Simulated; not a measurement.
# Preparing Na3ScF6 (P2_1/c) as a host crystal, part 2 of 3

Aim: the runs on the perfect crystal Na3ScF6 (P2_1/c) that a defect calculation needs first.

Plane-wave PAW DFT, LDA; relaxation of the host's cell and atoms (the session's first sound run).

So far: The starting structure; Host cell relaxation.

**3. Dielectric tensors of the host**

The response to a uniform electric field gives the electronic dielectric tensor.

This step: plane-wave PAW DFPT, PBEsol; dielectric tensors, Born charges and zone-centre modes of the host.

Contents of eps/input.yaml:

```yaml
crystal:
  lattice:
    - [5.426736436, 0.0, 0.0090172944]
    - [0.0, 5.6882105763, 0.0]
    - [-5.2547297747, 0.0, 7.8509538442]
  atoms:
    - { symbol: Na, position: [0.2804650505, 0.439021999, 0.2603095678] }
    - { symbol: Na, position: [0.7195349495, 0.939021999, 0.2396904322] }
    - { symbol: Na, position: [0.7195349495, 0.560978001, 0.7396904322] }
    - { symbol: Na, position: [0.2804650505, 0.060978001, 0.7603095678] }
    - { symbol: Na, position: [0.5, 0.5, 0.0] }
    - { symbol: Na, position: [0.5, 0.0, 0.5] }
    - { symbol: Sc, position: [0.0, 0.5, 0.5] }
    - { symbol: Sc, position: [0.0, 0.0, 0.0] }
    - { symbol: F, position: [0.2554210564, 0.7865473179, 0.5821090234] }
    - { symbol: F, position: [0.7445789436, 0.2865473179, 0.9178909766] }
    - { symbol: F, position: [0.7445789436, 0.2134526821, 0.4178909766] }
    - { symbol: F, position: [0.2554210564, 0.7134526821, 0.0821090234] }
    - { symbol: F, position: [0.6452792914, 0.6806253051, 0.4444533505] }
    - { symbol: F, position: [0.3547207086, 0.1806253051, 0.0555466495] }
    - { symbol: F, position: [0.3547207086, 0.3193746949, 0.5555466495] }
    - { symbol: F, position: [0.6452792914, 0.8193746949, 0.9444533505] }
    - { symbol: F, position: [0.8977070234, 0.9302749847, 0.7663221364] }
    - { symbol: F, position: [0.1022929766, 0.4302749847, 0.7336778636] }
    - { symbol: F, position: [0.1022929766, 0.0697250153, 0.2336778636] }
    - { symbol: F, position: [0.8977070234, 0.5697250153, 0.2663221364] }
basis:
  ecutwfc: 420
hamiltonian:
  xc: pbesol
kpoints:
  mp_grid: { grid: [5, 4, 3] }
scf:
  occupations: { method: fixed }
  max_iter: 100
phonons:
  method: dfpt
  dielectric: true
  rigid_motions: translations
```

Run with:

```console
$ dft run input.yaml --threads 4 --pin off --max-ram 7536MiB --backend cpu --events-out ev --progress --plain --runs-dir out
```

Numbers of over 12 decimals in the logs are rounded to 6 here.

The log of the run:

```text
[...]
Crystal: 20 atoms, lattice volume = 242.616 Å³
Basis set: ecut = 420 eV, 4733 PW (Γ), exchange–correlation on 80×80×128 points (8 copies of the dense FFT grid, shifted against one another)
Bands: 100, of which v1, the nominal top of the filled ones, is band 80 counted from 1 (79 counted from 0)
Symmetry: 4 space group operations
k-points: 31 of 60 (irreducible under 1 space group operation, time reversal used)
[...]
SCF iter   1: F=—  HF=-22714.695490 eV  |F-HF|=—  |Δ(HF+E_count)|=         —  Δρ=1.36e-2  dr2=2.83e-1  ethr=1.77e-3  ⟨swp⟩=4.0  Hψ=10555  notcnv=0  defer=422
[...]
SCF iter  10: F=-22714.612632 eV  HF=-22714.612632 eV  |F-HF|=3.64e-11  |Δ(HF+E_count)|=  2.95e-10  Δρ=2.45e-7  dr2=8.96e-11  ethr=1.00e-12  ⟨swp⟩=12.1  Hψ=17569  notcnv=0
SCF 1 converged in 10 iterations: F = -22714.612632 eV  dr2 = 8.96e-11
[...]
NSCF: frozen V_eff on 8 k-points
[...]
DFPT response loops at q = (0, 0, 0) (fractional): preconditioner auto → none (the input reference at scf.mixing.eps_inf says where Resta's filter doesn't serve); β = 0.50; Anderson in place of MSR1
DFPT response loops at Γ: preconditioner auto → none (the input reference at scf.mixing.eps_inf says where Resta's filter doesn't serve); β = 0.50; Broyden in place of MSR1
SCF converged after 10 iterations
Free energy (F): -22714.612632 eV
[...]
Internal energy: -22714.612632 eV  (E = F + TS)
E sigma→0 (E₀):  -22714.612632 eV
Fermi energy:    1.585876 eV
[...]
--- Band table (eV; the first three rows and the last of 31) ---
[...]
[... further k-points left out ...]
--- Phonons (Γ-DFPT): 18 representative perturbations + reference (Σ response iterations 121) ---
  k mesh reduced under 1 symmetry operation, with k and −k counted as one. Each operation leaves every solved perturbation unchanged. A smaller set is not considered because the run solves the response to a homogeneous field
  ASR residual: 2.145e-4 → 0.000e0 eV/Å²; symmetrization residual: 9.911e-6 eV/Å²
  ASR residual per site (eV/Å²): 3.30e-5 3.30e-5 3.30e-5 3.30e-5 1.69e-5 1.69e-5 5.31e-5 5.31e-5 2.66e-5 2.66e-5 2.66e-5 2.66e-5 2.14e-4 2.14e-4 2.14e-4 2.14e-4 1.66e-4 1.66e-4 1.66e-4 1.66e-4
  Γ frequencies (cm⁻¹): 0.00 0.00 0.00 40.03 51.83 81.85 86.72 98.53 111.02 115.23 118.75 130.02 137.95 141.75 149.25 153.34 157.19 158.07 170.61 175.08 177.55 178.40 188.48 205.04 208.03 211.34 213.29 224.23 225.50 229.17 234.89 239.97 254.87 260.43 269.66 [...]
  ε∞ (high-frequency dielectric tensor):
        2.121053    -0.000000     0.009799
       -0.000000     2.100097    -0.000000
        0.009799    -0.000000     2.111468
  ε⁰ (static dielectric tensor: ions relaxed, cell fixed):
        7.506335    -0.000000    -5.629461
       -0.000000     7.031724     0.000000
       -5.629462     0.000000    29.101831
  ε⁰ − ε∞ (ionic part):
        5.385282    -0.000000    -5.639261
       -0.000000     4.931626     0.000000
       -5.639261     0.000000    26.990364
  softest optical mode at Γ: 40.03 cm⁻¹; the repairs (sum rule, projections) moved no ω² at Γ by more than (3.43 cm⁻¹)²
  Born effective charges Z* (e; rows j = field, columns β = displacement):
    site 0:
         1.07101    0.00364    0.02919
         0.03458    1.05791    0.01683
        -0.01470    0.05939    1.06519
    site 1:
         1.07101   -0.00364    0.02919
        -0.03458    1.05791   -0.01683
        -0.01470   -0.05939    1.06519
    site 2:
         1.07101    0.00364    0.02919
         0.03458    1.05791    0.01683
        -0.01470    0.05939    1.06519
    site 3:
         1.07101   -0.00364    0.02919
        -0.03458    1.05791   -0.01683
        -0.01470   -0.05939    1.06519
    site 4:
         1.07597    0.04017   -0.06043
        -0.04982    1.11188    0.01247
         0.06961    0.04748    1.09209
    site 5:
         1.07597   -0.04017   -0.06043
         0.04982    1.11188   -0.01247
         0.06961   -0.04748    1.09209
    site 6:
         3.40427    0.04372    0.07219
        -0.00094    3.27086   -0.04440
         0.03236    0.00625    3.31811
    site 7:
         3.40427   -0.04372    0.07219
         0.00094    3.27086    0.04440
         0.03236   -0.00625    3.31811
    site 8:
        -1.01171   -0.31317   -0.15283
        -0.31339   -1.37533   -0.23996
        -0.15214   -0.22965   -0.90904
    site 9:
        -1.01171    0.31317   -0.15283
         0.31339   -1.37533    0.23996
        -0.15214    0.22965   -0.90904
    site 10:
        -1.01171   -0.31317   -0.15283
[...]
site 11:
[...]
site 12:
[...]
site 13:
[...]
site 14:
[...]
site 15:
[...]
site 16:
[...]
site 17:
[...]
site 18:
[...]
site 19:
[...]
Z* charge neutrality: 1.309e-4 e pre-enforcement
  k-mesh period / interband length: 22.8 Å / 0.87 Å = 26.08 at k = (0.0000, 0.0000, 0.0000), direct gap 7.335 eV — 14 or more, which is no proof of convergence
  optical modes at Γ without the LO–TO term, one row a degenerate level:
      ω (cm⁻¹)  modes    IR ((D/Å)²/amu)
[...]
optical modes at Γ + LO–TO along q̂ = [1.0000, 0.0000, 0.0000]:
      ω (cm⁻¹)  modes    IR ((D/Å)²/amu)
[...]
optical modes at Γ + LO–TO along q̂ = [0.0000, 1.0000, 0.0000]:
      ω (cm⁻¹)  modes    IR ((D/Å)²/amu)
[...]
optical modes at Γ + LO–TO along q̂ = [0.0000, 0.0000, 1.0000]:
      ω (cm⁻¹)  modes    IR ((D/Å)²/amu)
[...]
412.62      1             0.0000
        426.09      1             0.0000
        428.36      1             0.0000
        458.90      1             0.0000
        483.70      1            22.5999
        489.94      1            11.9850
        513.35      1            11.7539
        514.72      1             0.7384
        528.44      1             0.0000
        530.89      1             0.0000
        540.50      1             0.3282
        591.97      1            30.6181
```

Run time: 21 min. Hardware: 4 threads of Arm Neoverse V1, shared host; peak memory 5.2 GiB; 79 min of CPU time.

Electronic dielectric tensor:

```
2.12 0.00 0.01
0.00 2.10 0.00
0.01 0.00 2.11
```

Static dielectric tensor:

```
 7.51  0.00 -5.63
 0.00  7.03  0.00
-5.63  0.00 29.10
```

The principal values of the electronic dielectric tensor are 2.10, 2.11 and 2.13. The principal values of the static dielectric tensor are 6.13, 7.03 and 30.48.

**4. Defect free supercell on its symmetric sites**

This cell, the one that will hold the defects, is built from the relaxed host. It is run at the k-points of the defect runs; forces that show here come from the change of settings, chiefly the coarser sampling.

This step: plane-wave PAW DFT, LDA; single point of the defect-free supercell.

System of this step: Na3ScF6 (P2_1/c). The cell holds 80 atoms: 24 Na, 8 Sc and 48 F. Its edges and angles: a = 14.420 Å, b = 9.704 Å, c = 14.420 Å, α = 131.2°, β = 133.5°, γ = 78.7°.

Contents of pristine.point/input.yaml:

```yaml
crystal:
  lattice:
    - [-10.6814662108, 5.6882105763, 7.8419365498]
    - [0.1720066613, -5.6882105763, 7.8599711386]
    - [10.6814662108, 5.6882105763, -7.8419365498]
  atoms:
    - { symbol: Na, position: [0.3496657834, 0.2703873092, 0.3597435248] }
    - { symbol: Na, position: [0.3496657834, 0.7703873092, 0.8597435248] }
    - { symbol: Na, position: [0.8496657834, 0.2703873092, 0.8597435248] }
    - { symbol: Na, position: [0.8496657834, 0.7703873092, 0.3597435248] }
    - { symbol: Na, position: [0.0893562156, 0.4796126908, 0.3292784742] }
    - { symbol: Na, position: [0.0893562156, 0.9796126908, 0.8292784742] }
    - { symbol: Na, position: [0.5893562156, 0.4796126908, 0.8292784742] }
    - { symbol: Na, position: [0.5893562156, 0.9796126908, 0.3292784742] }
    - { symbol: Na, position: [0.1503342166, 0.2296126908, 0.6402564752] }
    - { symbol: Na, position: [0.1503342166, 0.7296126908, 0.1402564752] }
    - { symbol: Na, position: [0.6503342166, 0.2296126908, 0.1402564752] }
    - { symbol: Na, position: [0.6503342166, 0.7296126908, 0.6402564752] }
    - { symbol: Na, position: [0.4106437844, 0.0203873092, 0.6707215258] }
    - { symbol: Na, position: [0.4106437844, 0.5203873092, 0.1707215258] }
    - { symbol: Na, position: [0.9106437844, 0.0203873092, 0.1707215258] }
    - { symbol: Na, position: [0.9106437844, 0.5203873092, 0.6707215258] }
    - { symbol: Na, position: [0.25, 0.25, 0.5] }
    - { symbol: Na, position: [0.25, 0.75, 0.0] }
    - { symbol: Na, position: [0.75, 0.25, 0.0] }
    - { symbol: Na, position: [0.75, 0.75, 0.5] }
    - { symbol: Na, position: [0.25, 0.0, 0.75] }
    - { symbol: Na, position: [0.25, 0.5, 0.25] }
    - { symbol: Na, position: [0.75, 0.0, 0.25] }
    - { symbol: Na, position: [0.75, 0.5, 0.75] }
    - { symbol: Sc, position: [0.0, 0.25, 0.75] }
    - { symbol: Sc, position: [0.0, 0.75, 0.25] }
    - { symbol: Sc, position: [0.5, 0.25, 0.25] }
    - { symbol: Sc, position: [0.5, 0.75, 0.75] }
    - { symbol: Sc, position: [0.0, 0.0, 0.0] }
    - { symbol: Sc, position: [0.0, 0.5, 0.5] }
    - { symbol: Sc, position: [0.5, 0.0, 0.5] }
    - { symbol: Sc, position: [0.5, 0.5, 0.0] }
    - { symbol: F, position: [0.1843281706, 0.4187650399, 0.0209841872] }
    - { symbol: F, position: [0.1843281706, 0.9187650399, 0.5209841872] }
    - { symbol: F, position: [0.6843281706, 0.4187650399, 0.5209841872] }
    - { symbol: F, position: [0.6843281706, 0.9187650399, 0.0209841872] }
    - { symbol: F, position: [0.1022191472, 0.3312349601, 0.5155631307] }
    - { symbol: F, position: [0.1022191472, 0.8312349601, 0.0155631307] }
    - { symbol: F, position: [0.6022191472, 0.3312349601, 0.0155631307] }
    - { symbol: F, position: [0.6022191472, 0.8312349601, 0.5155631307] }
    - { symbol: F, position: [0.3156718294, 0.0812349601, 0.9790158128] }
    - { symbol: F, position: [0.3156718294, 0.5812349601, 0.4790158128] }
    - { symbol: F, position: [0.8156718294, 0.0812349601, 0.4790158128] }
    - { symbol: F, position: [0.8156718294, 0.5812349601, 0.9790158128] }
    - { symbol: F, position: [0.3977808528, 0.1687650399, 0.4844368693] }
    - { symbol: F, position: [0.3977808528, 0.6687650399, 0.9844368693] }
    - { symbol: F, position: [0.8977808528, 0.1687650399, 0.9844368693] }
    - { symbol: F, position: [0.8977808528, 0.6687650399, 0.4844368693] }
    - { symbol: F, position: [0.0625393278, 0.0448663209, 0.6629522983] }
    - { symbol: F, position: [0.0625393278, 0.5448663209, 0.1629522983] }
    - { symbol: F, position: [0.5625393278, 0.0448663209, 0.1629522983] }
    - { symbol: F, position: [0.5625393278, 0.5448663209, 0.6629522983] }
    - { symbol: F, position: [0.1180859773, 0.2051336791, 0.2676730069] }
    - { symbol: F, position: [0.1180859773, 0.7051336791, 0.7676730069] }
    - { symbol: F, position: [0.6180859773, 0.2051336791, 0.7676730069] }
    - { symbol: F, position: [0.6180859773, 0.7051336791, 0.2676730069] }
    - { symbol: F, position: [0.4374606722, 0.4551336791, 0.3370477017] }
    - { symbol: F, position: [0.4374606722, 0.9551336791, 0.8370477017] }
    - { symbol: F, position: [0.9374606722, 0.4551336791, 0.8370477017] }
    - { symbol: F, position: [0.9374606722, 0.9551336791, 0.3370477017] }
    - { symbol: F, position: [0.3819140227, 0.2948663209, 0.7323269931] }
    - { symbol: F, position: [0.3819140227, 0.7948663209, 0.2323269931] }
    - { symbol: F, position: [0.8819140227, 0.2948663209, 0.2323269931] }
    - { symbol: F, position: [0.8819140227, 0.7948663209, 0.7323269931] }
    - { symbol: F, position: [0.3482985605, 0.3320145799, 0.913991004] }
    - { symbol: F, position: [0.3482985605, 0.8320145799, 0.413991004] }
    - { symbol: F, position: [0.8482985605, 0.3320145799, 0.413991004] }
    - { symbol: F, position: [0.8482985605, 0.8320145799, 0.913991004] }
    - { symbol: F, position: [0.0819764241, 0.4179854201, 0.7662839806] }
    - { symbol: F, position: [0.0819764241, 0.9179854201, 0.2662839806] }
    - { symbol: F, position: [0.5819764241, 0.4179854201, 0.2662839806] }
    - { symbol: F, position: [0.5819764241, 0.9179854201, 0.7662839806] }
    - { symbol: F, position: [0.1517014395, 0.1679854201, 0.086008996] }
    - { symbol: F, position: [0.1517014395, 0.6679854201, 0.586008996] }
    - { symbol: F, position: [0.6517014395, 0.1679854201, 0.586008996] }
    - { symbol: F, position: [0.6517014395, 0.6679854201, 0.086008996] }
    - { symbol: F, position: [0.4180235759, 0.0820145799, 0.2337160194] }
    - { symbol: F, position: [0.4180235759, 0.5820145799, 0.7337160194] }
    - { symbol: F, position: [0.9180235759, 0.0820145799, 0.7337160194] }
    - { symbol: F, position: [0.9180235759, 0.5820145799, 0.2337160194] }
basis:
  ecutwfc: 420
  xc_grid: 2
hamiltonian:
  xc: lda
kpoints:
  mp_grid: { grid: [1, 1, 1] }
scf:
  occupations: { method: fermi_dirac, width: 0.01 }
  max_iter: 80
output:
  forces: true
checkpoint:
  write: "../pristine.point.run"
  compress: false
  write_wavefunctions: false
  write_every: 100000
```

The log of the run:

```text
[...]
Crystal: 80 atoms, lattice volume = 970.464 Å³
Basis set: ecut = 420 eV, 18977 PW (Γ), exchange–correlation on 200×144×200 points (8 copies of the dense FFT grid, shifted against one another)
Bands: 400, of which v1, the nominal top of the filled ones, is band 320 counted from 1 (319 counted from 0)
Symmetry: 16 space group operations
[...]
k-points: 1
[...]
SCF iter   1: F=—  HF=-90141.130959 eV  |F-HF|=—  |Δ(HF+E_count)|=         —  Δρ=2.03e-2  dr2=2.81e0  ethr=1.77e-3  ⟨swp⟩=6.0  Hψ=1517  notcnv=0  defer=37
[...]
SCF iter   8: F=-90140.252538 eV  HF=-90140.252538 eV  |F-HF|=1.00e-9  |Δ(HF+E_count)|=   2.50e-7  Δρ=2.83e-6  dr2=5.94e-8  ethr=1.56e-11  ⟨swp⟩=2.0  Hψ=1272  notcnv=0
SCF 1 converged in 8 iterations: F = -90140.252538 eV  dr2 = 5.94e-8
[...]
SCF converged after 8 iterations
Free energy (F): -90140.252538 eV
[...]
Internal energy: -90140.252538 eV  (E = F + TS)
E sigma→0 (E₀):  -90140.252538 eV
Fermi energy:    4.812879 eV
[...]
--- Forces (eV/Å), atoms counted from 1 ---
  atom   1  Na     0.00063514    -0.00049776    -0.00009770
  atom   2  Na     0.00063514    -0.00049776    -0.00009770
  atom   3  Na     0.00063514    -0.00049776    -0.00009770
  atom   4  Na     0.00063514    -0.00049776    -0.00009770
  atom   5  Na    -0.00063514    -0.00049776     0.00009770
  atom   6  Na    -0.00063514    -0.00049776     0.00009770
  atom   7  Na    -0.00063514    -0.00049776     0.00009770
  atom   8  Na    -0.00063514    -0.00049776     0.00009770
  atom   9  Na    -0.00063514     0.00049776     0.00009770
  atom  10  Na    -0.00063514     0.00049776     0.00009770
  atom  11  Na    -0.00063514     0.00049776     0.00009770
  atom  12  Na    -0.00063514     0.00049776     0.00009770
  atom  13  Na     0.00063514     0.00049776    -0.00009770
  atom  14  Na     0.00063514     0.00049776    -0.00009770
  atom  15  Na     0.00063514     0.00049776    -0.00009770
  atom  16  Na     0.00063514     0.00049776    -0.00009770
  atom  17  Na     0.00000000    -0.00000000     0.00000000
  atom  18  Na     0.00000000    -0.00000000     0.00000000
  atom  19  Na    -0.00000000    -0.00000000    -0.00000000
  atom  20  Na     0.00000000    -0.00000000    -0.00000000
  atom  21  Na     0.00000000    -0.00000000     0.00000000
  atom  22  Na     0.00000000     0.00000000    -0.00000000
  atom  23  Na     0.00000000    -0.00000000    -0.00000000
  atom  24  Na     0.00000000     0.00000000    -0.00000000
  atom  25  Sc    -0.00000000    -0.00000000     0.00000000
  atom  26  Sc    -0.00000000    -0.00000000    -0.00000000
  atom  27  Sc     0.00000000     0.00000000     0.00000000
  atom  28  Sc    -0.00000000    -0.00000000    -0.00000000
  atom  29  Sc     0.00000000    -0.00000000     0.00000000
  atom  30  Sc    -0.00000000    -0.00000000     0.00000000
  atom  31  Sc     0.00000000    -0.00000000    -0.00000000
  atom  32  Sc    -0.00000000     0.00000000    -0.00000000
  atom  33  F     -0.00062209    -0.00019962     0.00217617
  atom  34  F     -0.00062209    -0.00019962     0.00217617
  atom  35  F     -0.00062209    -0.00019962     0.00217617
  atom  36  F     -0.00062209    -0.00019962     0.00217617
  atom  37  F      0.00062209    -0.00019962    -0.00217617
  atom  38  F      0.00062209    -0.00019962    -0.00217617
  atom  39  F      0.00062209    -0.00019962    -0.00217617
  atom  40  F      0.00062209    -0.00019962    -0.00217617
[...]
atom  69  F      0.00240772     0.00062511     0.00087040
  atom  70  F      0.00240772     0.00062511     0.00087040
  atom  71  F      0.00240772     0.00062511     0.00087040
  atom  72  F      0.00240772     0.00062511     0.00087040
  atom  73  F      0.00240772    -0.00062511     0.00087040
  atom  74  F      0.00240772    -0.00062511     0.00087040
  atom  75  F      0.00240772    -0.00062511     0.00087040
  atom  76  F      0.00240772    -0.00062511     0.00087040
  atom  77  F     -0.00240772    -0.00062511    -0.00087040
  atom  78  F     -0.00240772    -0.00062511    -0.00087040
  atom  79  F     -0.00240772    -0.00062511    -0.00087040
  atom  80  F     -0.00240772    -0.00062511    -0.00087040
  max |Σ_I F_I| component: 2.60e-18 eV/Å
```

The job ended after 10 s (4 threads; peak memory 1.4 GiB; 38 s of CPU time).

(Part 2 of 3 ends here.)

[Logs are printed without paths, hosts, clocks, repeated set-up lines and the standing remarks that a program may print on its own settings, such as how far it seeks lower states.]

[Hosts, paths, dates, database ids (printed as entryN), source tags and the programs' standing remarks are cut or masked in the printed files.]

[Runs of the host that timed out are not shown.]

[For some hosts the program warned that the k-mesh of the response run may be too coarse for force constants and the static dielectric constant; such warnings are not always shown.]
